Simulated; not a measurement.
# Phonons of Li3BrO (Pm-3m) against volume

Does Li3BrO (Pm-3m) expand much on heating, by its phonons?

Main program and level: unnamed code; DFT PBEsol, scalar-relativistic, plane waves, PAW; PAW set soft_1.

**1. The structure**

Symmetry: Pm-3m, No. 221, cubic system. The conventional cell has a = 3.936 Å, b = 3.936 Å, c = 3.936 Å, α = 90.00°, β = 90.00°, γ = 90.00°. Nearest to Li lie 2 O at 1.97 Å and 4 Br at 2.78 Å and 8 Li at 2.78 Å. Nearest to Br lie 12 Li at 2.78 Å. O has 6 Li at 1.97 Å nearest. Farther neighbours and most contacts between anions are not listed.

**2. The dispersion**

The cell comes from relaxations at this level that are not shown. Stability and thermal properties need the whole zone. Linear response on a 4×4×4 q mesh gives force constants as far as a supercell of that size would, and the tensors from the zone-centre run are typed in so that the long-range dipole term is interpolated apart.

Input file input.yaml:

```yaml
crystal:
  lattice:
    - [3.9361081291, 0.0, 0.0]
    - [0.0, 3.9361081291, 0.0]
    - [0.0, 0.0, 3.9361081291]
  atoms:
    - { symbol: Li, position: [0.5, 0.0, 0.0] }
    - { symbol: Li, position: [0.0, 0.5, 0.0] }
    - { symbol: Li, position: [0.0, 0.0, 0.5] }
    - { symbol: Br, position: [0.5, 0.5, 0.5] }
    - { symbol: O, position: [0.0, 0.0, 0.0] }
kpoints:
  mp_grid: { grid: [8, 8, 8] }
hamiltonian:
  xc: pbesol
  pseudopotentials: { kind: paw, paw: { folder: soft_1 }, xc_functional: pbe }
scf:
  occupations: { method: fixed }
output:
  eigenvalues: true
phonons:
  method: dfpt
  qmesh: [4, 4, 4]
  temperatures: { t_max: 1000, t_step: 50 }
  qpath:
    path:
      - [[0.0, 0.0, 0.0], [0.0, 0.5, 0.0], [0.5, 0.5, 0.0], [0.0, 0.0, 0.0], [0.5, 0.5, 0.5], [0.0, 0.5, 0.0]]
      - [[0.5, 0.5, 0.5], [0.5, 0.5, 0.0]]
    npoints: 10
  non_analytic_term:
    high_frequency_dielectric_tensor: [[3.696, 0.0, 0.0], [0.0, 3.696, 0.0], [0.0, 0.0, 3.696]]
    born_effective_charges:
      - { species: Li, tensor: [[0.9797, 0.0, 0.0], [0.0, 1.2052, 0.0], [0.0, 0.0, 1.2052]] }
      - { species: Li, tensor: [[1.2052, 0.0, 0.0], [0.0, 0.9797, 0.0], [0.0, 0.0, 1.2052]] }
      - { species: Li, tensor: [[1.2052, 0.0, 0.0], [0.0, 1.2052, 0.0], [0.0, 0.0, 0.9797]] }
      - { species: Br, tensor: [[-1.2117, 0.0, 0.0], [0.0, -1.2117, 0.0], [0.0, 0.0, -1.2117]] }
      - { species: O, tensor: [[-2.1784, 0.0, 0.0], [0.0, -2.1784, 0.0], [0.0, 0.0, -2.1784]] }
    source: "zone-centre run at this cell"
```

Run with:

```console
$ dft run input.yaml --threads 4 --pin off --max-ram 10240MiB --backend cpu --events-out ev --progress --plain --runs-dir out
```

Numbers of over 12 decimals in the logs are rounded to 6 here.

The program printed:

```text
Engine: dft, aarch64-unknown-linux-gnu
Pseudopotentials: kind: paw
Pseudopotential: Li, paw, valence charge 3, recommended cutoff 420 eV (normal), soft_1/Li.paw
Pseudopotential: Br, paw, valence charge 7, recommended cutoff 420 eV (normal), soft_1/Br.paw
Pseudopotential: O, paw, valence charge 6, recommended cutoff 420 eV (normal), soft_1/O.paw
Functional definition: PBEsol
  exchange = pbesol_x
  correlation = pbesol_c
Crystal: 5 atoms, lattice volume = 60.982 Å³
Basis set: ecut = 420 eV, 1213 PW (Γ), exchange–correlation on 54×54×54 points (8 copies of the dense FFT grid, shifted against one another)
Bands: 16, of which v1, the nominal top of the filled ones, is band 11 counted from 1 (10 counted from 0)
Symmetry: 48 space group operations
k-points: 35 of 512
Non-local potential: Li, projectors of the file, l = 0: 3, l = 1: 2, l = 2: 1
Non-local potential: Br, projectors of the file, l = 0: 2, l = 1: 2, l = 2: 2
Non-local potential: O, projectors of the file, l = 0: 2, l = 1: 2, l = 2: 1
PAW form: soft (Blöchl's): semilocal exchange-correlation on the pseudo side does not see the compensation charge
PAW frozen core: Br, regenerated for the run's functional, and the local potential with it (the file was generated under x = pbe(κ = 0.804, μ = 0.219515), c = pbe(β = 0.066725))
PAW frozen core: O, regenerated for the run's functional, and the local potential with it (the file was generated under x = pbe(κ = 0.804, μ = 0.219515), c = pbe(β = 0.066725))
PAW one-centre angular grid: Li, 110 points (default); XC on 64 Gauss nodes
PAW one-centre angular grid: Br, 110 points (default); XC on 64 Gauss nodes
PAW one-centre angular grid: O, 110 points (default); XC on 64 Gauss nodes
Initial density: superposition of atomic densities (chi_scale 0.1, normalization cell, long waves kept (reshape's long-wave potential 0.00 eV rms))
Initial wavefunctions: pseudopotential atomic-orbital guess
Functional: x = pbesol(κ = 0.804, μ = 0.123457), c = pbesol(β = 0.046)
SCF iter   1: F=—  HF=-3913.529249 eV  |F-HF|=—  |Δ(HF+E_count)|=         —  Δρ=5.45e-2  dr2=3.66e0  ethr=3.10e-3  ⟨swp⟩=4.0  Hψ=2349  notcnv=0  defer=85
preconditioner: auto → Resta (q_TF=auto, 2.302 Å⁻¹)  ε∞=3.2  [insulator: Δε(μ)=4.750 eV  Ē_g=12.912 eV  n_scr=18 (ndim 8)  ℏωp=19.0 eV  f_vac=0.000  ε∞_Penn≈3.2]
SCF iter   2: F=—  HF=-3912.613785 eV  |F-HF|=—  |Δ(HF+E_count)|=   9.15e-1  Δρ=3.50e-2  dr2=6.56e-1  ethr=3.10e-3  ⟨swp⟩=2.5  Hψ=1274  notcnv=0  defer=53
SCF iter   3: F=—  HF=-3912.451380 eV  |F-HF|=—  |Δ(HF+E_count)|=   1.62e-1  Δρ=1.37e-2  dr2=2.19e-1  ethr=2.98e-3  ⟨swp⟩=2.3  Hψ=1007  notcnv=0  defer=95
SCF iter   4: F=—  HF=-3912.389767 eV  |F-HF|=—  |Δ(HF+E_count)|=   6.16e-2  Δρ=4.91e-3  dr2=1.29e-2  ethr=9.97e-4  ⟨swp⟩=2.0  Hψ=732  notcnv=0  defer=98
SCF iter   5: F=—  HF=-3912.389271 eV  |F-HF|=—  |Δ(HF+E_count)|=   4.96e-4  Δρ=9.25e-4  dr2=3.31e-4  ethr=5.85e-5  ⟨swp⟩=3.0  Hψ=1198  notcnv=0  defer=99
SCF iter   6: F=—  HF=-3912.389534 eV  |F-HF|=—  |Δ(HF+E_count)|=   2.63e-4  Δρ=1.79e-4  dr2=1.98e-5  ethr=1.51e-6  ⟨swp⟩=2.0  Hψ=815  notcnv=0  defer=100
SCF iter   7: F=—  HF=-3912.389533 eV  |F-HF|=—  |Δ(HF+E_count)|=   1.29e-6  Δρ=1.60e-5  dr2=1.20e-7  ethr=9.01e-8  ⟨swp⟩=2.1  Hψ=785  notcnv=0  defer=38
SCF iter   8: F=—  HF=-3912.389531 eV  |F-HF|=—  |Δ(HF+E_count)|=   2.00e-6  Δρ=1.39e-6  dr2=8.67e-10  ethr=5.45e-10  ⟨swp⟩=2.0  Hψ=762  notcnv=0  defer=35
SCF iter   9: F=—  HF=-3912.389531 eV  |F-HF|=—  |Δ(HF+E_count)|=   1.11e-9  Δρ=3.63e-7  dr2=7.95e-11  ethr=3.94e-12  ⟨swp⟩=2.5  Hψ=826  notcnv=0  defer=35
SCF iter  10: F=-3912.389531 eV  HF=-3912.389531 eV  |F-HF|=4.55e-13  |Δ(HF+E_count)|=  1.27e-11  Δρ=1.34e-8  dr2=7.23e-14  ethr=1.00e-12  ⟨swp⟩=11.1  Hψ=3141  notcnv=0
SCF 1 converged in 10 iterations: F = -3912.389531 eV  dr2 = 7.23e-14
  greatest PAW one-centre occupation: 1.000 electrons in one spin orbital (limit 2), on the Li atom at site 2 (counted from 0), in its partial waves of l = 0
NSCF: frozen V_eff on 35 k-points
NSCF: frozen V_eff on 125 k-points
DFPT response loops at q = (0, 0, 0) (fractional): preconditioner auto → none (the input reference at scf.mixing.eps_inf says where Resta's filter doesn't serve); β = 0.50; Broyden in place of MSR1
NSCF: frozen V_eff on 400 k-points
DFPT response loops at q = (0, 0, 0.25) (fractional): mixed as the last ones told, above
NSCF: frozen V_eff on 250 k-points
DFPT response loops at q = (0, 0, -0.5) (fractional): preconditioner auto → Resta (q_TF=auto, 2.302 Å⁻¹)  ε∞=3.7 (no band partly filled); β = 1.00, the filter's whole step (`scf.mixing.beta` (0.50) is not read by the response loops at its default; to damp them type it under 1.00, their step now; it binds the ground state too); Broyden in place of MSR1
NSCF: frozen V_eff on 640 k-points
DFPT response loops at q = (0, 0.25, 0.25) (fractional): preconditioner auto → none (the input reference at scf.mixing.eps_inf says where Resta's filter doesn't serve); β = 0.50; Broyden in place of MSR1
NSCF: frozen V_eff on 400 k-points
DFPT response loops at q = (0, 0.25, -0.5) (fractional): preconditioner auto → Resta (q_TF=auto, 2.302 Å⁻¹)  ε∞=3.7 (no band partly filled); β = 1.00, the filter's whole step (`scf.mixing.beta` (0.50) is not read by the response loops at its default; to damp them type it under 1.00, their step now; it binds the ground state too); Broyden in place of MSR1
NSCF: frozen V_eff on 250 k-points
DFPT response loops at q = (0, -0.5, -0.5) (fractional): preconditioner auto → none (the input reference at scf.mixing.eps_inf says where Resta's filter doesn't serve); β = 0.50; Broyden in place of MSR1
NSCF: frozen V_eff on 1024 k-points
DFPT response loops at q = (0.25, 0.25, 0.25) (fractional): mixed as the last ones told, above
NSCF: frozen V_eff on 640 k-points
DFPT response loops at q = (0.25, 0.25, -0.5) (fractional): preconditioner auto → Resta (q_TF=auto, 2.302 Å⁻¹)  ε∞=3.7 (no band partly filled); β = 1.00, the filter's whole step (`scf.mixing.beta` (0.50) is not read by the response loops at its default; to damp them type it under 1.00, their step now; it binds the ground state too); Broyden in place of MSR1
NSCF: frozen V_eff on 400 k-points
DFPT response loops at q = (0.25, -0.5, -0.5) (fractional): preconditioner auto → none (the input reference at scf.mixing.eps_inf says where Resta's filter doesn't serve); β = 0.50; Broyden in place of MSR1
NSCF: frozen V_eff on 250 k-points
DFPT response loops at q = (-0.5, -0.5, -0.5) (fractional): mixed as the last ones told, above
SCF converged after 10 iterations
Free energy (F): -3912.389531 eV
Harris-Foulkes:  -3912.389531 eV  (|F-HF|=4.55e-13)
Internal energy: -3912.389531 eV  (E = F + TS)
E sigma→0 (E₀):  -3912.389531 eV
Fermi energy:    3.843384 eV
--- Per-component energies (eV) ---
  E_band       = -256.164457
  E_kinetic    = 352.871766
  E_local      = -896.230345  (includes V_loc(G=0)·N_el)
  E_nonlocal   = 46.481508
  E_hartree    = 288.461494
  E_xc         = -295.237502
  E_vxc        = -238.318206  (∫ρ·V_xc dr)
  E_paw        = -2493.630630  (= ΣΔE_a)
  E_vpaw       = -97.893743  (= ΣTr[D̂ρ^β])
  E_aug_tail   = 0.001571  (compensation charges beyond the density's cutoff)
  E_ewald      = -915.234952
  E_core_change = 0.127559  (= ΣΔE_core)
  E_smearing   = -0.000000  (= −TS)
  E_closure    = 0.000000  (closes the sum)
  Σ components = -3912.389531   (vs F -3912.389531, Δ=0.00e0)
--- Band table (eV; the first three rows and the last of 35) ---
  k-point 0: bands = [... 7 lower, 0.8212, 3.4263, 3.4263, 3.4263, 8.3767, 9.9302, 9.9302, 15.4563, ... 1 higher]
  k-point 1: bands = [... 7 lower, 0.9048, 3.2493, 3.3465, 3.3465, 8.6716, 9.8517, 10.3877, 14.0171, ... 1 higher]
  k-point 2: bands = [... 7 lower, 1.1403, 2.9550, 3.1152, 3.1152, 9.2224, 9.6746, 11.7209, 12.9142, ... 1 higher]
  k-point 34: bands = [... 7 lower, 0.0651, 2.9081, 2.9081, 2.9081, 11.8942, 11.8942, 11.8942, 13.2374, ... 1 higher]
--- Phonons (Γ-DFPT): 4 representative perturbations + reference (Σ response iterations 13) ---
  ASR residual: 1.480e-4 → 0.000e0 eV/Å²; symmetrization residual: 6.207e-7 eV/Å²
  ASR residual per site (eV/Å²): 1.48e-4 1.48e-4 1.48e-4 1.21e-5 1.32e-4
  Γ frequencies (cm⁻¹): 0.00 0.00 0.00 163.66 163.66 163.66 259.89 259.89 259.89 360.91 360.91 360.91 469.87 469.87 469.87
--- Phonons (arbitrary-q DFPT): 10 irreducible q on the 4×4×4 mesh ---
  q = [0.0000, 0.0000, 0.0000] (star 1, of the zone-centre solve; hermiticity 1.97e-7, symmetrization 2.48e-13): -0.00 -0.00 0.00 163.66 163.66 163.66 259.89 259.89 259.89 360.91 360.91 360.91 469.87 469.87 469.87
  q = [0.0000, 0.0000, 0.2500] (star 6, 9 solved perturbations in 1560 linear systems a pass and spin channel, the states on 200 of 512 k-point pairs; hermiticity 8.51e-8, symmetrization 1.45e-13): 71.29 71.29 93.59 171.83 171.83 230.53 268.87 268.87 273.40 359.59 359.59 447.24 467.69 467.69 566.23
  q = [0.0000, 0.0000, -0.5000] (star 3, 9 solved perturbations in 975 linear systems a pass and spin channel, the states on 125 of 512 k-point pairs; hermiticity 2.25e-8, symmetrization 1.76e-13): 96.97 96.97 122.00 181.33 181.33 271.39 277.93 277.93 286.14 358.00 358.00 457.16 465.56 465.56 546.04
  q = [0.0000, 0.2500, 0.2500] (star 12, 9 solved perturbations in 2460 linear systems a pass and spin channel, the states on 320 of 512 k-point pairs; hermiticity 1.73e-7, symmetrization 6.68e-14): 73.86 86.11 110.52 190.08 195.49 239.12 241.25 277.25 318.61 349.85 358.92 428.60 465.61 476.41 549.66
  q = [0.0000, 0.2500, -0.5000] (star 12, 15 solved perturbations on 200 of 512 k-point pairs; hermiticity 1.85e-7, symmetrization 1.44e-13): 95.58 96.57 108.24 205.93 211.95 223.80 269.80 285.86 337.23 348.37 358.61 405.55 463.64 511.57 518.39
  q = [0.0000, -0.5000, -0.5000] (star 3, 9 solved perturbations in 975 linear systems a pass and spin channel, the states on 125 of 512 k-point pairs; hermiticity 2.98e-7, symmetrization 9.60e-14): 94.01 97.19 97.19 171.30 260.65 260.65 263.99 293.85 293.85 360.96 376.74 376.74 461.85 484.82 545.03
  q = [0.2500, 0.2500, 0.2500] (star 8, 4 solved perturbations in 1376 linear systems a pass and spin channel, the states on 512 of 512 k-point pairs; hermiticity 1.39e-7, symmetrization 1.12e-13): 92.96 92.96 105.90 194.01 194.01 217.56 276.51 310.55 310.55 356.31 356.31 428.44 428.44 472.20 549.93
  q = [0.2500, 0.2500, -0.5000] (star 12, 9 solved perturbations in 2460 linear systems a pass and spin channel, the states on 320 of 512 k-point pairs; hermiticity 1.55e-7, symmetrization 6.30e-14): 95.16 107.35 108.04 197.69 201.20 206.96 276.93 339.34 344.35 346.25 355.82 395.44 428.48 462.22 554.58
  q = [0.2500, -0.5000, -0.5000] (star 6, 9 solved perturbations in 1560 linear systems a pass and spin channel, the states on 200 of 512 k-point pairs; hermiticity 2.01e-7, symmetrization 6.80e-14): 106.87 108.01 108.01 167.76 202.08 202.08 308.93 339.14 339.14 361.29 377.24 377.24 414.92 420.10 572.08
  q = [-0.5000, -0.5000, -0.5000] (star 1, 4 solved perturbations in 350 linear systems a pass and spin channel, the states on 125 of 512 k-point pairs; hermiticity 1.17e-7, symmetrization 5.02e-13): 116.98 116.98 116.98 164.13 164.13 164.13 361.63 361.63 364.59 364.59 364.59 374.72 374.72 374.72 579.84
  sum rule: each row above includes the acoustic sum rule's correction from the zone centre's row sums; it moved no ω² by more than (2.41 cm⁻¹)²
  mesh force constants: q→R imaginary residual 1.34e-18; ASR residual 1.480e-4 → 0.000e0 eV/Å²; symmetrization residual 2.220e-15 eV/Å²
  interpolated dispersion: 63 rows × 15 modes
  density of states and harmonic sums: on the 16×16×16 q-mesh, interpolated from the force constants of a 4×4×4 supercell (with the dipole–dipole term of supplied tensors)
  largest difference from the sums on the solved wave vectors: F 1.21e-2 eV, S 1.61e-5 and C_V 3.93e-6 eV/K
  zero-point energy: 0.272163 eV/cell   skipped modes (ω ≤ 0): 3   left out of the sums: 4.88e-5 of the cell's modes: C_V's classical limit lies that fraction below 3 k_B per atom; for a crystal, a wire or a layer, F and S can be off by more, and a phonons.interpolated_qmesh denser along its periods is the remedy for the sampling
```

Elapsed: 5.7 min, on 4 threads of Arm Neoverse V1, shared host; peak memory 1.3 GiB.

Reading the cycles: dr2 is the Hartree energy of the density residual (eV), the measure of convergence; HF is the Harris–Foulkes estimate of the energy, which meets the free energy F at convergence.

Numbers from this step:

```yaml
gap_on_the_k_mesh: 4.317 eV
volume_per_atom: 12.20 Å³
sum_rule_residual_before_enforcement: 1.48e-4 eV/Å²
lowest_frequency_on_the_path: 0 cm⁻¹
point_group: m-3m
highest_frequency_on_the_path_or_at_a_solved_wavevector: 580.2 cm⁻¹
mean_frequency: 292.7 cm⁻¹
debye_temperature_second_moment: 602 K
logarithmic_mean_frequency: 253.1 cm⁻¹
highest_optical_mode_at_the_zone_centre_no_lo_to_term: 469.9 cm⁻¹
lowest_optical_zone_centre_mode: 163.7 cm⁻¹
lowest_mode_on_the_q_mesh_acoustic_modes_at_gamma_apart: 71.29 cm⁻¹
zero_point_energy_per_atom: 54.43 meV
heat_capacity_at_300_k: 20.76 J/(mol atoms K)
vibrational_entropy_at_300_k: 22.39 J/(mol atoms K)
edges_of_the_widest_gap_between_branches_on_path_and_mesh: 122, 163.7 cm⁻¹
```

Frequencies (cm⁻¹) solved at each irreducible wavevector; negative means imaginary. Frequencies by wavevector, by row:

| q in reciprocal lattice units | star | mode 1 | mode 2 | mode 3 | mode 4 | mode 13 | mode 14 | mode 15 |
| --- | --- | --- | --- | --- | --- | --- | --- | --- |
| 0 0 0 | 1 | 0 | 0 | 0 | 163.7 | 469.9 | 469.9 | 469.9 |
| 0 0 0.25 | 6 | 71.3 | 71.3 | 93.6 | 171.8 | 467.7 | 467.7 | 566.2 |
| 0 0 -0.5 | 3 | 97 | 97 | 122 | 181.3 | 465.6 | 465.6 | 546 |
| 0 0.25 0.25 | 12 | 73.9 | 86.1 | 110.5 | 190.1 | 465.6 | 476.4 | 549.7 |
| 0 0.25 -0.5 | 12 | 95.6 | 96.6 | 108.2 | 205.9 | 463.6 | 511.6 | 518.4 |
| 0 -0.5 -0.5 | 3 | 94 | 97.2 | 97.2 | 171.3 | 461.9 | 484.8 | 545 |
| 0.25 0.25 0.25 | 8 | 93 | 93 | 105.9 | 194 | 428.4 | 472.2 | 549.9 |
| 0.25 0.25 -0.5 | 12 | 95.2 | 107.3 | 108 | 197.7 | 428.5 | 462.2 | 554.6 |
| 0.25 -0.5 -0.5 | 6 | 106.9 | 108 | 108 | 167.8 | 414.9 | 420.1 | 572.1 |
| -0.5 -0.5 -0.5 | 1 | 117 | 117 | 117 | 164.1 | 374.7 | 374.7 | 579.8 |

Symmetry leaves 10 wavevectors to solve. The lowest mode among them, the acoustic zeros apart, lies at q = (0, 0, 0.25) and is real, 71.3 cm⁻¹.

**3. Relaxing at another volume, volume ratio 0.97**

The volume is scaled by 0.97 and held; symmetry leaves nothing to relax, so this is a single point. The modes can then be followed against volume.

input.yaml, the sections that differ from step 2:

```yaml
crystal:
  lattice:
    - [3.8963467427, 0.0, 0.0]
    - [0.0, 3.8963467427, 0.0]
    - [0.0, 0.0, 3.8963467427]
  atoms:
    - { symbol: Li, position: [0.5, 0.0, 0.0] }
    - { symbol: Li, position: [0.0, 0.5, 0.0] }
    - { symbol: Li, position: [0.0, 0.0, 0.5] }
    - { symbol: Br, position: [0.5, 0.5, 0.5] }
    - { symbol: O, position: [0.0, 0.0, 0.0] }
output:
  forces: true
  stress: true
  eigenvalues: true
# kpoints, hamiltonian, scf: as in step 2
# phonons: removed
```

The program printed:

```text
[...]
Crystal: 5 atoms, lattice volume = 59.152 Å³
Basis set: ecut = 420 eV, 1189 PW (Γ), exchange–correlation on 54×54×54 points (8 copies of the dense FFT grid, shifted against one another)
Bands: 16, of which v1, the nominal top of the filled ones, is band 11 counted from 1 (10 counted from 0)
Symmetry: 48 space group operations
[...]
k-points: 35 of 512
[...]
P = ⅓ Tr σ = 1.6977 GPa (16.977 kbar)
--- Band table (eV; the first three rows and the last of 35) ---
  k-point 0: bands = [... 7 lower, 1.0046, 3.6865, 3.6865, 3.6865, 8.8550, 10.2117, 10.2117, 15.8726]
  k-point 1: bands = [... 7 lower, 1.0921, 3.5024, 3.6020, 3.6020, 9.1443, 10.1275, 10.6934, 14.3875]
  k-point 2: bands = [... 7 lower, 1.3399, 3.1970, 3.3566, 3.3566, 9.6681, 9.9385, 12.1092, 13.2671]
  k-point 34: bands = [... 7 lower, 0.2294, 3.1312, 3.1312, 3.1312, 12.2740, 12.2740, 12.2740, 13.7278]
[key lines of the parts left out:]
SCF converged after 8 iterations
Free energy (F): -3912.380117 eV
Fermi energy:    4.112846 eV
```

Elapsed: 0.85 s, on 4 threads; peak memory 0.33 GiB.

This step gave:

| Property | Result |
| --- | --- |
| pressure | 1.698 GPa |
| gap on the k-mesh | 4.345 eV |
| volume per atom | 11.83 Å³ |
| direct gap on mesh | 4.345 eV |

At this level the gap is 4.34 eV on the k-mesh of the self-consistent run, which can miss the band edges.

(Part 1 of 2 ends here.)

[Logs are printed without paths, hosts, clocks, repeated set-up lines and the standing remarks that a program may print on its own settings, such as how far it seeks lower states.]

[Hosts, paths, dates, database ids (printed as entryN), source tags and the programs' standing remarks are cut or masked in the printed files.]
